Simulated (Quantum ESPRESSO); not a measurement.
# ZrC (Fm-3m): phonons by level of theory, part 3 of 6

How much do the vibrations of ZrC (Fm-3m) move from one level of theory to another?

Quantum ESPRESSO 7.5; DFT LDA, scalar-relativistic, plane waves, PseudoDojo norm-conserving pseudopotentials.

So far, highest optical zone-centre mode (no LO-TO term) (cm⁻¹): step 6 (zone-centre analysis) 448; step 10 (PBEsol PseudoDojo norm-conserving, cell volume +1.8 %) 441.

The database entry behind the starting cell differs from later determinations by our own check (an axis about 0.7 % long against later determinations), so it need not match the best structure at ambient conditions.

## (12) Relaxation, PBE, PseudoDojo NC

The potential files change with the level, under the same file names as before.

This step: DFT PBE, scalar-relativistic, plane waves, PseudoDojo norm-conserving pseudopotentials (Quantum ESPRESSO 7.5).

Contents of relax.in:

```
&CONTROL
  calculation   = 'vc-relax'
  prefix        = 'x'
  outdir        = './tmp'
  pseudo_dir    = './pseudo'
  tprnfor       = .true.
  tstress       = .true.
  forc_conv_thr = 2.0d-05
  etot_conv_thr = 1.0d-07
  nstep         = 40
/
&SYSTEM
  ibrav       = 2
  celldm(1)   = 8.77484623
  nat         = 2
  ntyp        = 2
  ecutwfc     = 98
  occupations = 'smearing'
  smearing    = 'mv'
  degauss     = 0.02
/
&ELECTRONS
  conv_thr         = 1.0d-11
  mixing_beta      = 0.7
  electron_maxstep = 100
/
&IONS
/
&CELL
  press_conv_thr = 0.2
/
ATOMIC_SPECIES
 Zr     91.2240  Zr.upf
 C      12.0110  C.upf
ATOMIC_POSITIONS crystal
 Zr     0.500000000   0.500000000   0.500000000
 C      0.000000000   0.000000000   0.000000000
K_POINTS automatic
 16 16 16 0 0 0
```

Started as:

```console
> OMP_NUM_THREADS=1 mpirun -n 4 pw.x -nk 4 -in relax.in > relax.out
```

What it wrote:

```text
[banners, grids, parts of the stress and lines that vanish by symmetry left out]
[banner, memory and clock lines left out]
Program PWSCF v.7.5

[...]
kinetic-energy cutoff     =      98.0000  Ry
     charge density cutoff     =     392.0000  Ry
     scf convergence threshold =      1.0E-11
[...]
energy convergence thresh.=      1.0E-07
     force convergence thresh. =      2.0E-05
     press convergence thresh. =      2.0E-01
     Exchange-correlation= PBE
                           (   1   4   3   4   0   0   0)
[...]
48 Sym. Ops., with inversion, found
[...]
number of k points=   145  Marzari-Vanderbilt smearing, width (Ry)=  0.0200
[...]
End of self-consistent calculation
[...]
the Fermi energy is    15.6108 ev
!    total energy              =    -113.41351001 Ry
[...]
press convergence thresh. =      2.0E-01
     Exchange-correlation= PBE
                           (   1   4   3   4   0   0   0)
[...]
48 Sym. Ops., with inversion, found
[...]
number of k points=   145  Marzari-Vanderbilt smearing, width (Ry)=  0.0200
[...]
c_bands:  1 eigenvalues not converged
     c_bands:  1 eigenvalues not converged
[...]
End of self-consistent calculation
[...]
the Fermi energy is    14.8766 ev
!    total energy              =    -113.41599870 Ry
[...]
convergence has been achieved in  25 iterations
[...]
atom    1 type  1   force =    -0.00000000   -0.00000000   -0.00000000
     atom    2 type  2   force =     0.00000000    0.00000000   -0.00000000
     Total force =     0.000000     Total SCF correction =     0.000000
[...]
total   stress  (Ry/bohr**3)                   (kbar)     P=       -0.01
[...]
XML data file, charge density, pseudopotentials, collected wavefunctions
```

Wall time 2.2 min (4 MPI ranks of Arm Neoverse V1, shared host); 8.7 min of CPU time.

Step by step:

```tsv
step	energy less that of the first step (eV)	largest force (eV/Å)	pressure (GPa)	volume (Å³)
1	0.0000	0.0000	10.31	25.03
2	-0.0322	0.0000	-2.06	26.37
3	-0.0338	0.0000	-0.13	26.14
4	-0.0338	0.0000	0.00	26.12
5	-0.0338	0.0000	0.00	26.12
6	-0.0339	0.0000	0.00	26.12
```

```tsv
conventional cell, symmetrised	before	after	change
a (Å)	4.643	4.710	+1.4 %
b (Å)	4.643	4.710	+1.4 %
c (Å)	4.643	4.710	+1.4 %
volume (Å³/atom)	12.52	13.06	+4.4 %
```

The relaxed structure:

```
Zr C
1.0
    -2.35495    0.00000    2.35495
     0.00000    2.35495    2.35495
    -2.35495    2.35495    0.00000
Zr C
1 1
Direct
  0.50000 0.50000 0.50000
  0.00000 0.00000 0.00000
```

Read from the output:

- volume per atom: 13.06 Å³
- pressure: -0.001 GPa

The volume changes by +4.4 % from the cell with which this run began.

## (13) Self-consistent run for the response, PBE, PseudoDojo NC

Contents of scf.in:

```
&CONTROL
  calculation = 'scf'
  prefix      = 'x'
  outdir      = './tmp'
  pseudo_dir  = './pseudo'
  tprnfor     = .true.
  tstress     = .true.
/
&SYSTEM
  ibrav       = 2
  celldm(1)   = 8.90041024
  nat         = 2
  ntyp        = 2
  ecutwfc     = 82.0
  occupations = 'smearing'
  smearing    = 'mv'
  degauss     = 0.02
/
&ELECTRONS
  conv_thr         = 1.0d-12
  mixing_beta      = 0.7
  electron_maxstep = 100
/
ATOMIC_SPECIES
 Zr     91.2240  Zr.upf
 C      12.0110  C.upf
ATOMIC_POSITIONS crystal
 Zr     0.500000000   0.500000000   0.500000000
 C      0.000000000   0.000000000   0.000000000
K_POINTS automatic
 16 16 16 0 0 0
```

Started as:

```console
> OMP_NUM_THREADS=1 mpirun -n 4 pw.x -nk 4 -in scf.in > scf.out
```

What it wrote:

```text
[banners, grids, parts of the stress and lines that vanish by symmetry left out]
[banner, memory and clock lines left out]
Program PWSCF v.7.5

[...]
kinetic-energy cutoff     =      82.0000  Ry
     charge density cutoff     =     328.0000  Ry
     scf convergence threshold =      1.0E-12
[...]
Exchange-correlation= PBE
                           (   1   4   3   4   0   0   0)
[...]
48 Sym. Ops., with inversion, found
[...]
number of k points=   145  Marzari-Vanderbilt smearing, width (Ry)=  0.0200
[...]
End of self-consistent calculation
[...]
the Fermi energy is    14.8766 ev
!    total energy              =    -113.41594256 Ry
[...]
convergence has been achieved in  19 iterations
[...]
atom    1 type  1   force =     0.00000000    0.00000000    0.00000000
     atom    2 type  2   force =     0.00000000    0.00000000    0.00000000
     Total force =     0.000000     Total SCF correction =     0.000000
[...]
total   stress  (Ry/bohr**3)                   (kbar)     P=       -0.58
[...]
XML data file, charge density, pseudopotentials, collected wavefunctions
```

Wall time 33 s (4 MPI ranks).

Numbers from this step:

```
pressure : -0.05800 GPa
```

## (14) Linear response at Γ, PBE, PseudoDojo NC

It starts from a fresh copy of the ground state of step 13.

Contents of ph.in:

```
phonons
&INPUTPH
  prefix       = 'x'
  outdir       = './tmp'
  fildyn       = 'g.dyn'
  tr2_ph       = 1.0d-18
  alpha_mix(1) = 0.4
  nmix_ph      = 8
/
0.000000000000 0.000000000000 0.000000000000
```

Started as:

```console
> OMP_NUM_THREADS=1 mpirun -n 4 ph.x -nk 4 -in ph.in > ph.out
```

What it wrote:

```text
[banners, grids, parts of the stress and lines that vanish by symmetry left out]
[banner, memory and clock lines left out]
Program PHONON v.7.5

[...]
Exchange-correlation= PBE
                           (   1   4   3   4   0   0   0)
[...]
kinetic-energy cut-off    =      82.0000  Ry
     charge density cut-off    =     328.0000  Ry
     convergence threshold     =      1.0E-18
[...]
Exchange-correlation= PBE
                           (   1   4   3   4   0   0   0)
[...]
q = (   0.0000000   0.0000000   0.0000000 )
     49 Sym.Ops. (with q -> -q+G )
     G cutoff =  658.1640  (  17573 G-vectors)     FFT grid: ( 40, 40, 40)
     number of k points=   145  Marzari-Vanderbilt smearing, width (Ry)=  0.0200
[...]
Mode symmetry, O_h (m-3m)  point group:
[...]
Representation #   1 modes #   1   2   3
[...]
End of self-consistent calculation
     Convergence has been achieved
     Representation #   2 modes #   4   5   6
[...]
End of self-consistent calculation
     Convergence has been achieved
[...]
q = (    0.000000000   0.000000000   0.000000000 )
[...]
freq (    1) =       0.015973 [THz] =       0.532806 [cm-1]
     freq (    2) =       0.015973 [THz] =       0.532806 [cm-1]
     freq (    3) =       0.015973 [THz] =       0.532806 [cm-1]
     freq (    4) =      12.520522 [THz] =     417.639665 [cm-1]
     freq (    5) =      12.520522 [THz] =     417.639665 [cm-1]
     freq (    6) =      12.520522 [THz] =     417.639665 [cm-1]
[...]
Mode symmetry, O_h (m-3m)  point group:
     freq (   1-   3) =          0.5  [cm-1]   --> T_1u G_15  G_4- I
     freq (   4-   6) =        417.6  [cm-1]   --> T_1u G_15  G_4- I
```

Run time: 4.3 min. Hardware: 4 MPI ranks; 17 min of CPU time.

Numbers from this step:

* largest acoustic frequency at the zone centre before the sum rule: 0.53 cm⁻¹
* highest optical zone-centre mode (no LO-TO term): 417.6 cm⁻¹
* lowest optical zone-centre mode: 417.6 cm⁻¹

The acoustic modes at Γ come out as far as 0.5 cm⁻¹ from zero, where they should vanish, a small numerical error.

## (15) Zone-centre analysis, PBE, PseudoDojo NC

Contents of dynmat.in:

```
&INPUT
  fildyn = 'g.dyn'
  asr    = 'simple'
  fileig = 'dynmat.eig'
/
```

Started as:

```console
> dynmat.x -in dynmat.in > dynmat.out
```

What it wrote:

```text
[banner, memory and clock lines left out]
Program DYNMAT v.7.5

     Reading Dynamical Matrix from file g.dyn
     ...Force constants read
     ...epsilon and Z* not read (not found on file)
     A direction for q was not specified:TO-LO splitting will be absent

     Polarizability (A^3 units)
     multiply by 1.000000 for Clausius-Mossotti correction
         0.000000    0.000000    0.000000
         0.000000    0.000000    0.000000
         0.000000    0.000000    0.000000

     IR activities are in (D/A)^2/amu units

# mode   [cm-1]    [THz]      IR
    1      0.00    0.0000    0.0000
    2      0.00    0.0000    0.0000
    3      0.00    0.0000    0.0000
    4    417.64   12.5207    0.0000
    5    417.64   12.5207    0.0000
    6    417.64   12.5207    0.0000
```

The job ended after 0.46 s (1 thread).

Unit eigenvectors of the mass-weighted matrix after the sum rule; no LO-TO term. Modes at Γ, with each element's share of the kinetic energy:

```tsv
mode	frequency (cm⁻¹)	symmetry	Zr %	C %
1	0.0	acoustic	88	12
2	0.0	acoustic	88	12
3	0.0	acoustic	88	12
4	417.6	T1u	12	88
5	417.6	T1u	12	88
6	417.6	T1u	12	88
```

With PBE and PseudoDojo NC the highest optical mode lies at 418 cm⁻¹, -6.9 % from the first level, in a cell 4.4 % larger.

## (16) A frozen mode, PBE, PseudoDojo NC

The atoms are moved along one mode, by 0.015 Å at most in any Cartesian component, and the restoring forces give its frequency without the response code: a check of the response kernel of this functional.

Contents of frozen.in:

```
&CONTROL
  calculation = 'scf'
  prefix      = 'x'
  outdir      = './tmp'
  pseudo_dir  = './pseudo'
  tprnfor     = .true.
/
&SYSTEM
  ibrav       = 2
  celldm(1)   = 8.90041024
  nat         = 2
  ntyp        = 2
  ecutwfc     = 82.0
  occupations = 'smearing'
  smearing    = 'mv'
  degauss     = 0.02
/
&ELECTRONS
  conv_thr         = 1.0d-11
  mixing_beta      = 0.7
  electron_maxstep = 100
/
ATOMIC_SPECIES
 Zr     91.2240  Zr.upf
 C      12.0110  C.upf
ATOMIC_POSITIONS crystal
 Zr     0.500419343   0.499580657   0.500419343
 C     -0.003184785   0.003184785  -0.003184785
K_POINTS automatic
 16 16 16 0 0 0
```

Started as:

```console
> OMP_NUM_THREADS=1 mpirun -n 4 pw.x -nk 4 -in frozen.in > frozen.out
```

What it wrote:

```text
[banners, grids, parts of the stress and lines that vanish by symmetry left out]
[banner, memory and clock lines left out]
Program PWSCF v.7.5

[...]
kinetic-energy cutoff     =      82.0000  Ry
     charge density cutoff     =     328.0000  Ry
     scf convergence threshold =      1.0E-11
[...]
Exchange-correlation= PBE
                           (   1   4   3   4   0   0   0)
[...]
8 Sym. Ops. (no inversion) found
[...]
number of k points=   349  Marzari-Vanderbilt smearing, width (Ry)=  0.0200
[...]
End of self-consistent calculation
[...]
the Fermi energy is    14.8779 ev
!    total energy              =    -113.41587051 Ry
[...]
convergence has been achieved in  17 iterations
[...]
atom    1 type  1   force =     0.00448927    0.00000000   -0.00000000
     atom    2 type  2   force =    -0.00448927   -0.00000000    0.00000000
     Total force =     0.006349     Total SCF correction =     0.000000

     XML data file, charge density, pseudopotentials, collected wavefunctions
```

It took 68 s on 4 MPI ranks.

Numbers from this step:

```
frequency from the forces      : 417.4 cm⁻¹
frequency from linear response : 417.6 cm⁻¹
```

The forces give 417.4 cm⁻¹ against 417.6 cm⁻¹ from linear response after the sum rule.

## (17) Relaxing the cell and atoms, PBE+D3(BJ), GBRV ultrasoft

The potential files change with the level, under the same file names as before.

This step: DFT PBE+D3(BJ), scalar-relativistic, plane waves, GBRV ultrasoft pseudopotentials (Quantum ESPRESSO 7.5).

relax.in: that of step 12 with these lines changed.

```diff
@@ -12,10 +12,14 @@
 &SYSTEM
-  ibrav       = 2
-  celldm(1)   = 8.77484623
-  nat         = 2
-  ntyp        = 2
-  ecutwfc     = 98
-  occupations = 'smearing'
-  smearing    = 'mv'
-  degauss     = 0.02
+  ibrav           = 2
+  celldm(1)       = 8.77484623
+  nat             = 2
+  ntyp            = 2
+  ecutwfc         = 54
+  ecutrho         = 324.0
+  occupations     = 'smearing'
+  smearing        = 'mv'
+  degauss         = 0.02
+  vdw_corr        = 'grimme-d3'
+  dftd3_version   = 4
+  dftd3_threebody = .false.
 /
```

Started as:

```console
> OMP_NUM_THREADS=1 mpirun -n 4 pw.x -nk 4 -in relax.in > relax.out
```

What it wrote:

```text
[banners, grids, parts of the stress and lines that vanish by symmetry left out]
[banner, memory and clock lines left out]
Program PWSCF v.7.5

[...]
kinetic-energy cutoff     =      54.0000  Ry
     charge density cutoff     =     324.0000  Ry
     scf convergence threshold =      1.0E-11
[...]
energy convergence thresh.=      1.0E-07
     force convergence thresh. =      2.0E-05
     press convergence thresh. =      2.0E-01
     Exchange-correlation= SLA  PW   PBE  PBE
                           (   1   4   3   4   0   0   0)
[...]
48 Sym. Ops., with inversion, found
[...]
number of k points=   145  Marzari-Vanderbilt smearing, width (Ry)=  0.0200
[...]
End of self-consistent calculation
[...]
the Fermi energy is    15.6381 ev
!    total energy              =    -110.82863234 Ry
[...]
scf convergence threshold =      1.0E-13
[...]
press convergence thresh. =      2.0E-01
     Exchange-correlation= SLA  PW   PBE  PBE
                           (   1   4   3   4   0   0   0)
[...]
48 Sym. Ops., with inversion, found
[...]
number of k points=   145  Marzari-Vanderbilt smearing, width (Ry)=  0.0200
[...]
c_bands:  1 eigenvalues not converged
[...]
End of self-consistent calculation
[...]
the Fermi energy is    15.3166 ev
!    total energy              =    -110.82910315 Ry
[...]
convergence has been achieved in  16 iterations
[...]
atom    1 type  1   force =    -0.00000000    0.00000000   -0.00000000
     atom    2 type  2   force =     0.00000000    0.00000000   -0.00000000
     Total force =     0.000000     Total SCF correction =     0.000000
[...]
total   stress  (Ry/bohr**3)                   (kbar)     P=       -0.00
[...]
XML data file, charge density, pseudopotentials, collected wavefunctions
```

Elapsed: 45 s, on 4 MPI ranks; 3 min of CPU time.

Step by step:

```tsv
step	energy less that of the first step (eV)	largest force (eV/Å)	pressure (GPa)	volume (Å³)
1	0.0000	0.0000	4.45	25.03
2	-0.0061	0.0000	-0.95	25.60
3	-0.0064	0.0000	-0.03	25.50
4	-0.0064	0.0000	0.00	25.50
5	-0.0064	0.0000	0.00	25.50
```

```tsv
conventional cell, symmetrised	before	after	change
a (Å)	4.643	4.672	+0.6 %
b (Å)	4.643	4.672	+0.6 %
c (Å)	4.643	4.672	+0.6 %
volume (Å³/atom)	12.52	12.75	+1.9 %
```

The relaxed structure:

```
CELL_PARAMETERS angstrom
-2.33605 0.00000 2.33605
0.00000 2.33605 2.33605
-2.33605 2.33605 0.00000
ATOMIC_POSITIONS crystal
Zr 0.50000 0.50000 0.50000
C 0.00000 0.00000 0.00000
```

Read from the output:

| Property | Result |
| --- | --- |
| volume per atom | 12.75 Å³ |
| pressure | 0 GPa |

The volume changes by +1.9 % from the cell with which this run began.

## (18) Self-consistent run for the response, PBE+D3(BJ), GBRV ultrasoft

scf.in: that of step 13 with these lines changed.

```diff
@@ -9,10 +9,14 @@
 &SYSTEM
-  ibrav       = 2
-  celldm(1)   = 8.90041024
-  nat         = 2
-  ntyp        = 2
-  ecutwfc     = 82.0
-  occupations = 'smearing'
-  smearing    = 'mv'
-  degauss     = 0.02
+  ibrav           = 2
+  celldm(1)       = 8.82899696
+  nat             = 2
+  ntyp            = 2
+  ecutwfc         = 45.0
+  ecutrho         = 270.0
+  occupations     = 'smearing'
+  smearing        = 'mv'
+  degauss         = 0.02
+  vdw_corr        = 'grimme-d3'
+  dftd3_version   = 4
+  dftd3_threebody = .false.
 /
```

Started as:

```console
> OMP_NUM_THREADS=1 mpirun -n 4 pw.x -nk 4 -in scf.in > scf.out
```

What it wrote:

```text
[banners, grids, parts of the stress and lines that vanish by symmetry left out]
[banner, memory and clock lines left out]
Program PWSCF v.7.5

[...]
kinetic-energy cutoff     =      45.0000  Ry
     charge density cutoff     =     270.0000  Ry
     scf convergence threshold =      1.0E-12
[...]
Exchange-correlation= SLA  PW   PBE  PBE
                           (   1   4   3   4   0   0   0)
[...]
48 Sym. Ops., with inversion, found
[...]
number of k points=   145  Marzari-Vanderbilt smearing, width (Ry)=  0.0200
[...]
End of self-consistent calculation
[...]
the Fermi energy is    15.3167 ev
!    total energy              =    -110.82899896 Ry
[...]
convergence has been achieved in  14 iterations
[...]
atom    1 type  1   force =     0.00000000    0.00000000    0.00000000
     atom    2 type  2   force =    -0.00000000   -0.00000000    0.00000000
     Total force =     0.000000     Total SCF correction =     0.000000
[...]
total   stress  (Ry/bohr**3)                   (kbar)     P=       -0.61
[...]
XML data file, charge density, pseudopotentials, collected wavefunctions
```

It took 11 s on 4 MPI ranks.

Numbers from this step:

```
pressure : -0.061 GPa
```

(Part 3 of 6 ends here.)

[Host names and launcher messages were left out of these logs when they were recorded.]

[Logs are printed without paths, hosts, clocks, repeated set-up lines and the standing remarks that a program may print on its own settings, such as how far it seeks lower states.]

[Hosts, paths, dates, database ids (printed as entryN), source tags and the programs' standing remarks are cut or masked in the printed files.]
